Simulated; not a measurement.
## BeNi (Pm-3m): heat capacity C_V against temperature, fitted and tested on a withheld row

System: BeNi (Pm-3m), 1 Be and 1 Ni in the cell. Cell as run: a = 2.583, b = 2.583, c = 2.583 Å, angles 90.0, 90.0, 90.0°, 2 atoms. From the study “BeNi (Pm-3m): from the cell to its phonons”.

Method: DFT PBEsol, scalar-relativistic, plane waves, PAW; PAW set soft_1. Settings shared by all rows: cutoff 420 eV, 16×16×16 k-mesh, 4×4×4 q-mesh, Methfessel-Paxton occupations, smearing width 0.2 eV, PAW set soft 1. This run has no spin polarisation, although Ni can carry a moment. The phonon runs are without spin polarisation, although Ni often carries a moment. These are harmonic frequencies at zero temperature: anharmonic shifts, linewidths and thermal expansion are left out.

Harmonic thermodynamic functions per atom, from the density of states. Interpolated from a 4×4×4 q mesh.

The table, with one value held back:

| temperature (K) | heat capacity C_V (J/mol-atom/K) |
| --- | --- |
| 0 | 0.00 |
| 50 | 1.62 |
| 100 | 7.03 |
| 200 | 15.14 |
| 300 | 19.40 |
| 400 | 21.51 |
| 500 | 22.64 |
| 600 | 23.30 |
| 700 | ? |
| 800 | 23.99 |
| 900 | 24.19 |
| 1000 | 24.33 |

Choose a law, fit it, and give the withheld heat capacity C_V (temperature = 700 K).

**Law.** At high temperature the harmonic heat capacity approaches 3R as C_V = 3R (1 − Θ²/20T² + b/T⁴), a parabola in 1/T², with Θ the second-moment Debye temperature. Only rows above 0.85 × 3R are used. In symbols, C_V = c0 + c1 w + c2 w², w = 10⁴/T², with heat capacity C_V in J/mol-atom/K.

**Fit.** Least squares on 6 rows gives c0 = 24.9389, c1 = -62.2753 and c2 = 118.762.

| temperature (K) | w | computed | fit | computed − fit |
| --- | --- | --- | --- | --- |
| 400 | 0.0625 | 21.51 | 21.511 | -0.001 |
| 500 | 0.04 | 22.64 | 22.638 | 0.002 |
| 600 | 0.027778 | 23.30 | 23.301 | -0.001 |
| 800 | 0.015625 | 23.99 | 23.995 | -0.005 |
| 900 | 0.012346 | 24.19 | 24.188 | 0.002 |
| 1000 | 0.01 | 24.33 | 24.328 | 0.002 |

The intercept, 24.94, stands against 3R = 24.94 J/(mol K). From the linear term, Θ = √(−20 × 10⁴ c1 / c0) = 707 K.

**Prediction.** At temperature = 700 K, w = 0.020408, so the law predicts 23.717 J/mol-atom/K. The computed value is 23.72 J/mol-atom/K, within one unit of its last digit of the prediction. The row lies between fitted rows, so this is an interpolation. The miss is of the size of the rounding of the printed values.

The run (DFPT phonons, PBEsol, BeNi, 2 atoms, k-mesh 16×16×16, cutoff 420 eV, q-mesh 4×4×4) took 3.4 min on 4 threads of Arm Neoverse V2, shared host.

[Hosts, paths, dates, database ids (printed as entryN), source tags and the programs' standing remarks are cut or masked in the printed files.]
